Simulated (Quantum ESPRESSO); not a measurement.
## Magnetic state of CrPdO2 from several starts

A self-consistent run ends on one state, which hangs on the start. Several orders of CrPdO2 are started in Quantum ESPRESSO and their energies compared.

Main program and level: Quantum ESPRESSO 7.5; PBE; plane waves with GBRV 1.5 PBE potentials, no spin-orbit coupling.

**What experiment says.**

“Magnetic structure of the conductive triangular-lattice antiferromagnet PdCrO2” (2014, arxiv:1403.2804) reports for PdCrO2, delafossite, by single-crystal neutron diffraction, magnetic refinement (NaCl-flux-grown single crystal, zero field, 2 K): moment (ordered moment per Cr, 120-degree structure models (3) and (4)) 2.2 μB [model-dependent refined moment; no uncertainty given; coplanar and non-coplanar models …].

## Step 1: The structure

It takes space group R-3m (No. 166, trigonal). The conventional cell has a = 2.944 Å, b = 2.944 Å, c = 18.058 Å, α = 90.00°, β = 90.00°, γ = 120.00°. Nearest to Cr lie 6 O at 1.97 Å. Nearest to Pd lie 2 O at 2.01 Å. Nearest to O lie 3 Cr at 1.97 Å and 1 Pd at 2.01 Å. Farther neighbours and most contacts between anions are not listed.

Structure file:

```cif
data_structure
_symmetry_space_group_name_H-M 'P 1'
_symmetry_Int_Tables_number 1
_cell_length_a 6.2548
_cell_length_b 6.2548
_cell_length_c 6.2548
_cell_angle_alpha 27.224
_cell_angle_beta 27.224
_cell_angle_gamma 27.224
_cell_volume 45.18
loop_
_atom_site_label
_atom_site_type_symbol
_atom_site_fract_x
_atom_site_fract_y
_atom_site_fract_z
_atom_site_occupancy
Cr1 Cr 0.50000 0.50000 0.50000 1
Pd2 Pd 0.00000 0.00000 0.00000 1
O3 O 0.88867 0.88867 0.88867 1
O4 O 0.11133 0.11133 0.11133 1
```

The cell comes from Materials Project 2023-11-01, a database of computed structures, and need not be the stable phase.

## Step 2: Start 1: ferro +

The signs are those of the starting moments on the seeded atoms, the atoms that are given a moment.

The input, pw.in:

```
&CONTROL
  calculation = 'scf'
  prefix = 'pwscf'
  outdir = './tmp'
  pseudo_dir = './pseudo'
  disk_io = 'nowf'
/
&SYSTEM
  ibrav = 0
  celldm(1) = 8
  nat = 4
  ntyp = 3
  ecutwfc = 40
  ecutrho = 280
  nbnd = 31
  occupations = 'smearing'
  smearing = 'fd'
  degauss = 0.00734986
  nspin = 2
  starting_magnetization(1) = 0.2143
  starting_magnetization(2) = 0
  starting_magnetization(3) = 0
/
&ELECTRONS
  conv_thr = 8d-09
  electron_maxstep = 150
  mixing_beta = 0.3
/
ATOMIC_SPECIES
Cr     51.9961 cr_pbe_v1.5.uspp.F.UPF
Pd    106.4200 pd_pbe_v1.4.uspp.F.UPF
O      15.9990 o_pbe_v1.2.uspp.F.UPF
CELL_PARAMETERS alat
   0.3477229035402    0.2007579119502    1.4218766217815
  -0.3477229035402    0.2007579119502    1.4218766217815
   0.0000000000000   -0.4015158239240    1.4218766217815
ATOMIC_POSITIONS crystal
Cr      0.5000000000    0.5000000000    0.5000000000
Pd      0.0000000000    0.0000000000    0.0000000000
O       0.8886740900    0.8886740900    0.8886740900
O       0.1113259100    0.1113259100    0.1113259100
K_POINTS automatic
8 8 8 0 0 0
```

Started as:

```bash
OMP_NUM_THREADS=1 mpirun -n 4 pw.x -nk 4 -in pw.in > pw.out
```

What it wrote:

```text
Program PWSCF v.7.5 starts

     Message from routine setup:
     using ibrav=0 with symmetry is DISCOURAGED, use correct ibrav instead

     K-points division:     npool     =       4
     Subspace diagonalization in iterative solution of the eigenvalue problem:

     G-vector sticks info
     --------------------
     sticks:   dense  smooth     PW     G-vecs:    dense   smooth      PW
     Sum        1415     817    281                24079    10449    2169

     Using Slab Decomposition

     bravais-lattice index     =            0
     lattice parameter (alat)  =       8.0000  a.u.
     unit-cell volume          =     304.9222 (a.u.)^3
     number of atoms/cell      =            4
     number of atomic types    =            3
     number of electrons       =        42.00
     number of Kohn-Sham states=           31
     kinetic-energy cutoff     =      40.0000  Ry
     charge density cutoff     =     280.0000  Ry
     scf convergence threshold =      8.0E-09
     mixing beta               =       0.3000
     number of iterations used =            8  plain     mixing
     Exchange-correlation= SLA  PW   PBE  PBE
                           (   1   4   3   4   0   0   0)

     celldm(1)=   8.000000  celldm(2)=   0.000000  celldm(3)=   0.000000
     celldm(4)=   0.000000  celldm(5)=   0.000000  celldm(6)=   0.000000

     crystal axes: (cart. coord. in units of alat)
               a(1) = (   0.347723   0.200758   1.421877 )
               a(2) = (  -0.347723   0.200758   1.421877 )
               a(3) = (   0.000000  -0.401516   1.421877 )

     reciprocal axes: (cart. coord. in units 2 pi/alat)
               b(1) = (  1.437927  0.830187  0.234432 )
               b(2) = ( -1.437927  0.830187  0.234432 )
               b(3) = (  0.000000 -1.660375  0.234432 )

     PseudoPot. # 1 for Cr read from file:
     cr_pbe_v1.5.uspp.F.UPF
     Pseudo is Ultrasoft + core correction, Zval = 14.0
     Generated by new atomic code, or converted to UPF format
     Using radial grid of  857 points,  6 beta functions with:
                l(1) =   0
                l(2) =   0
                l(3) =   1
                l(4) =   1
                l(5) =   2
                l(6) =   2
     Q(r) pseudized with  8 coefficients,  rinner =    0.950   0.950   0.950
                                                       0.950   0.950

     PseudoPot. # 2 for Pd read from file:
     pd_pbe_v1.4.uspp.F.UPF
     Pseudo is Ultrasoft + core correction, Zval = 16.0
     Generated by new atomic code, or converted to UPF format
     Using radial grid of  887 points,  6 beta functions with:
                l(1) =   0
                l(2) =   0
                l(3) =   1
                l(4) =   1
                l(5) =   2
                l(6) =   2
     Q(r) pseudized with  8 coefficients,  rinner =    1.130   1.130   1.130
                                                       1.130   1.130

     PseudoPot. # 3 for O  read from file:
     o_pbe_v1.2.uspp.F.UPF
     Pseudo is Ultrasoft + core correction, Zval =  6.0
     Generated by new atomic code, or converted to UPF format
     Using radial grid of  737 points,  5 beta functions with:
                l(1) =   0
                l(2) =   0
                l(3) =   1
                l(4) =   1
                l(5) =   2
     Q(r) pseudized with  8 coefficients,  rinner =    0.900   0.900   0.900
                                                       0.900   0.900

     atomic species   valence    mass     pseudopotential
     Cr               14.00    51.99610     Cr( 1.00)
     Pd               16.00   106.42000     Pd( 1.00)
     O                 6.00    15.99900     O ( 1.00)

     Starting magnetic structure
     atomic species   magnetization
     Cr              0.214
     Pd              0.000
     O               0.000

     12 Sym. Ops., with inversion, found

   Cartesian axes

     site n.     atom                  positions (alat units)
         1        Cr     tau(   1) = (   0.0000000  -0.0000000   2.1328149  )
         2        Pd     tau(   2) = (   0.0000000   0.0000000   0.0000000  )
         3        O      tau(   3) = (  -0.0000000  -0.0000000   3.7907547  )
         4        O      tau(   4) = (  -0.0000000  -0.0000000   0.4748751  )

     number of k points=    65  Fermi-Dirac smearing, width (Ry)=  0.0073
                       cart. coord. in units 2pi/alat
        k(    1) = (   0.0000000   0.0000000   0.0000000), wk =   0.0019531
        k(    2) = (   0.0000000  -0.2075468   0.0293040), wk =   0.0117188
        k(    3) = (   0.0000000  -0.4150936   0.0586080), wk =   0.0117188
        k(    4) = (   0.0000000  -0.6226405   0.0879120), wk =   0.0117188
        k(    5) = (   0.0000000   0.8301873  -0.1172160), wk =   0.0058594
        [... 60 further k-points ...]

     Dense  grid:    24079 G-vectors     FFT dimensions: (  64,  64,  64)

     Smooth grid:    10449 G-vectors     FFT dimensions: (  48,  48,  48)

     Check: negative core charge=   -0.000005
     Generating pointlists ...
     new r_m :   0.1921 (alat units)  1.5370 (a.u.) for type    1
     new r_m :   0.1959 (alat units)  1.5671 (a.u.) for type    2
     new r_m :   0.1921 (alat units)  1.5370 (a.u.) for type    3

     Initial potential from superposition of free atoms

     starting charge      40.5000, renormalised to      42.0000

     negative rho (up, down):  4.052E-02 4.022E-02
     Starting wfcs are   30 randomized atomic wfcs +    1 random wfcs

     Self-consistent Calculation

     iteration #  1     ecut=    40.00 Ry     beta= 0.30
     Davidson diagonalization with overlap
     ethr =  1.00E-02,  avg # of iterations =  6.1

     negative rho (up, down):  3.820E-02 3.833E-02

     total energy              =    -421.35002947 Ry
     estimated scf accuracy    <      39.98679010 Ry

     total magnetization       =     1.51 Bohr mag/cell
     absolute magnetization    =     1.72 Bohr mag/cell

     iteration #  2     ecut=    40.00 Ry     beta= 0.30
     Davidson diagonalization with overlap
     ethr =  1.00E-02,  avg # of iterations =  4.3

     negative rho (up, down):  3.971E-02 4.009E-02

     total energy              =    -436.07612519 Ry
     estimated scf accuracy    <      82.82959239 Ry

     total magnetization       =     0.24 Bohr mag/cell
     absolute magnetization    =     0.29 Bohr mag/cell

     iteration #  3     ecut=    40.00 Ry     beta= 0.30
     Davidson diagonalization with overlap
     ethr =  1.00E-02,  avg # of iterations =  5.2

     negative rho (up, down):  3.995E-02 4.035E-02

     total energy              =    -440.24898782 Ry
     estimated scf accuracy    <      16.86678788 Ry

     total magnetization       =     0.00 Bohr mag/cell
     absolute magnetization    =     0.14 Bohr mag/cell

     [... further iterations left out ...]

     iteration # 24     ecut=    40.00 Ry     beta= 0.30
     Davidson diagonalization with overlap
     ethr =  7.31E-09,  avg # of iterations =  2.0

     negative rho (up, down):  3.980E-02 4.361E-02

     total energy              =    -438.90067343 Ry
     estimated scf accuracy    <       0.00000222 Ry

     total magnetization       =     2.84 Bohr mag/cell
     absolute magnetization    =     2.93 Bohr mag/cell

     iteration # 25     ecut=    40.00 Ry     beta= 0.30
     Davidson diagonalization with overlap
     ethr =  5.30E-09,  avg # of iterations =  1.0

     negative rho (up, down):  3.980E-02 4.360E-02

     total energy              =    -438.90067382 Ry
     estimated scf accuracy    <       0.00000031 Ry

     total magnetization       =     2.84 Bohr mag/cell
     absolute magnetization    =     2.93 Bohr mag/cell

     iteration # 26     ecut=    40.00 Ry     beta= 0.30
     Davidson diagonalization with overlap
     ethr =  7.31E-10,  avg # of iterations =  1.1

     negative rho (up, down):  3.980E-02 4.360E-02

     total energy              =    -438.90067386 Ry
     estimated scf accuracy    <       0.00000003 Ry

     total magnetization       =     2.84 Bohr mag/cell
     absolute magnetization    =     2.94 Bohr mag/cell

     iteration # 27     ecut=    40.00 Ry     beta= 0.30
     Davidson diagonalization with overlap
     ethr =  6.07E-11,  avg # of iterations =  2.0

     negative rho (up, down):  3.980E-02 4.360E-02

     Magnetic moment per site  (integrated on atomic sphere of radius R)
     atom   1 (R=0.192)  charge= 10.9020  magn=  2.3052
     atom   2 (R=0.196)  charge= 12.0094  magn=  0.0194
     atom   3 (R=0.192)  charge=  5.4784  magn= -0.0005
     atom   4 (R=0.192)  charge=  5.4784  magn= -0.0005

     End of self-consistent calculation

     Number of k-points >= 100: set verbosity='high' to print the bands.

     the Fermi energy is    13.3574 ev

!    total energy              =    -438.90067386 Ry
     estimated scf accuracy    <          7.7E-09 Ry
     smearing contrib. (-TS)   =      -0.00379904 Ry
     internal energy E=F+TS    =    -438.89687482 Ry

     The total energy is F=E-TS. E is the sum of the following terms:
     one-electron contribution =    -159.63860914 Ry
     hartree contribution      =     106.09227708 Ry
     xc contribution           =     -68.53866614 Ry
     ewald contribution        =    -316.81187661 Ry

     total magnetization       =     2.84 Bohr mag/cell
     absolute magnetization    =     2.94 Bohr mag/cell

     convergence has been achieved in  27 iterations

=------------------------------------------------------------------------------=
   JOB DONE.
=------------------------------------------------------------------------------=
```

It took 2.9 min on 4 MPI ranks of Arm Neoverse V1, shared host; peak memory 0.5 GiB; 11 min of CPU time.

Spin moment in the atom's sphere by atom:

```
atom  spin moment in the atom's sphere (μB)
 Cr1                                   2.31
 Pd2                                   0.02
  O3                                   0.00
  O4                                   0.00
```

Numbers from this step:

| Quantity | Value |
| --- | --- |
| smearing term TS | 0.05169 eV |
| magnetization | 2.845 μB |
| absolute magnetization | 2.936 μB |
| final state | ferromagnetic |

Spin density in the ac plane of the conventional cell at fractional y = 0.000, with atoms of Cr and Pd and O within 0.2 Å of it.

Values in e/Å³, 24 rows by 14 columns, each cell a mean:
```
0.0 0.0 0.0 0.0 0.0 0.0 0.0 0.0 0.0 0.0 0.0 0.0 0.0 0.0
0.0 0.0 0.0 0.0 0.0 0.0 0.0 0.0 0.0 0.0 0.0 0.0 0.0 0.0
0.0 0.0 0.0 0.0 0.0 0.0 0.0 0.0 0.0 0.0 0.0 0.0 0.0 0.0
0.0 0.0 0.0 0.0 0.1 0.1 0.2 0.2 0.2 0.1 0.1 0.0 0.0 0.0
0.0 0.0 0.0 0.0 0.1 0.1 0.1 0.1 0.1 0.1 0.1 0.0 0.0 0.0
0.0 0.0 0.0 0.0 0.0 0.0 0.0 0.0 0.0 0.0 0.0 0.0 0.0 0.0
0.0 0.0 0.0 0.0 0.0 0.0 0.0 0.0 0.0 0.0 0.0 0.0 0.0 0.0
0.0 0.0 0.0 0.0 0.0 0.0 0.0 0.0 0.0 0.0 0.0 0.0 0.0 0.0
0.0 0.0 0.0 0.0 0.0 0.0 0.0 0.0 0.0 0.0 0.0 0.0 0.0 0.0
0.0 0.0 0.0 0.0 0.0 0.0 0.0 0.0 0.0 0.0 0.0 0.0 0.0 0.0
0.2 0.2 0.1 0.0 0.0 0.0 0.0 0.0 0.0 0.0 0.0 0.1 0.1 0.2
2.7 2.1 1.2 0.4 0.2 0.1 0.0 0.0 0.0 0.1 0.2 0.6 1.3 2.3
2.1 1.5 0.7 0.3 0.1 0.0 0.0 0.0 0.0 0.1 0.1 0.4 0.9 1.7
0.1 0.1 0.1 0.0 0.0 0.0 0.0 0.0 0.0 0.0 0.0 0.0 0.1 0.1
0.0 0.0 0.0 0.0 0.0 0.0 0.0 0.0 0.0 0.0 0.0 0.0 0.0 0.0
0.0 0.0 0.0 0.0 0.0 0.0 0.0 0.0 0.0 0.0 0.0 0.0 0.0 0.0
0.0 0.0 0.0 0.0 0.0 0.0 0.0 0.0 0.0 0.0 0.0 0.0 0.0 0.0
0.0 0.0 0.0 0.0 0.0 0.0 0.0 0.0 0.0 0.0 0.0 0.0 0.0 0.0
0.0 0.0 0.0 0.0 0.0 0.0 0.0 0.0 0.0 0.0 0.0 0.0 0.0 0.0
0.0 0.0 0.0 0.0 0.1 0.1 0.1 0.1 0.1 0.1 0.1 0.0 0.0 0.0
0.0 0.0 0.0 0.0 0.0 0.1 0.2 0.2 0.1 0.1 0.0 0.0 0.0 0.0
0.0 0.0 0.0 0.0 0.0 0.0 0.0 0.0 0.0 0.0 0.0 0.0 0.0 0.0
0.0 0.0 0.0 0.0 0.0 0.0 0.0 0.0 0.0 0.0 0.0 0.0 0.0 0.0
0.0 0.0 0.0 0.0 0.0 0.0 0.0 0.0 0.0 0.0 0.0 0.0 0.0 0.0
```
Columns run along a (2.9 Å), rows up along c (18.1 Å), edges of the conventional cell, whose origin can differ from the input's. Atoms in or near the plane, at fractional coordinates: Cr at (0.00, 0.50), Pd at (0.00, 0.00), O at (0.00, 0.89), O at (0.00, 0.11).

Valence density in the ac plane of the conventional cell at fractional y = 0.000, with atoms of Cr and Pd and O within 0.2 Å of it. It is the smooth field of the valence electrons, not physical close to the nuclei.

Ten steps, logarithmic in the rise over the least value, from '0' (0.05 × 1e0 e/Å³) to '9' (9.88 × 1e0 e/Å³), each cell a mean:
```
88864211235788
55432100012345
98753211124678
65543333333456
11122344432111
00012333322100
00011122211000
11123445443211
11123344432211
00001122211000
33222333332223
99863322234799
99853333334689
22122233322112
00011122211000
11123445443211
11123344432211
00001122211000
00012334332100
11122344432211
77643333333567
88753211124578
55432100012345
69974321235798
```
Columns run along a (2.9 Å), rows up along c (18.1 Å), edges of the conventional cell, whose origin can differ from the input's. Atoms in or near the plane, at fractional coordinates: Cr at (0.00, 0.50), Pd at (0.00, 0.00), O at (0.00, 0.89), O at (0.00, 0.11).

[end of part 1 of 3]

[Logs and program files are shortened in this print: banners, set-up blocks, solver, clock and traceback lines can be left out without a mark of their own.]

[Logs are printed without paths, hosts, clocks, repeated set-up lines and the standing remarks that a program may print on its own settings, such as how far it seeks lower states.]

[Hosts, paths, dates, database ids (printed as entryN), source tags and the programs' standing remarks are cut or masked in the printed files.]

[Where a cell is said to come from a database of computed structures, the database is the Materials Project.]
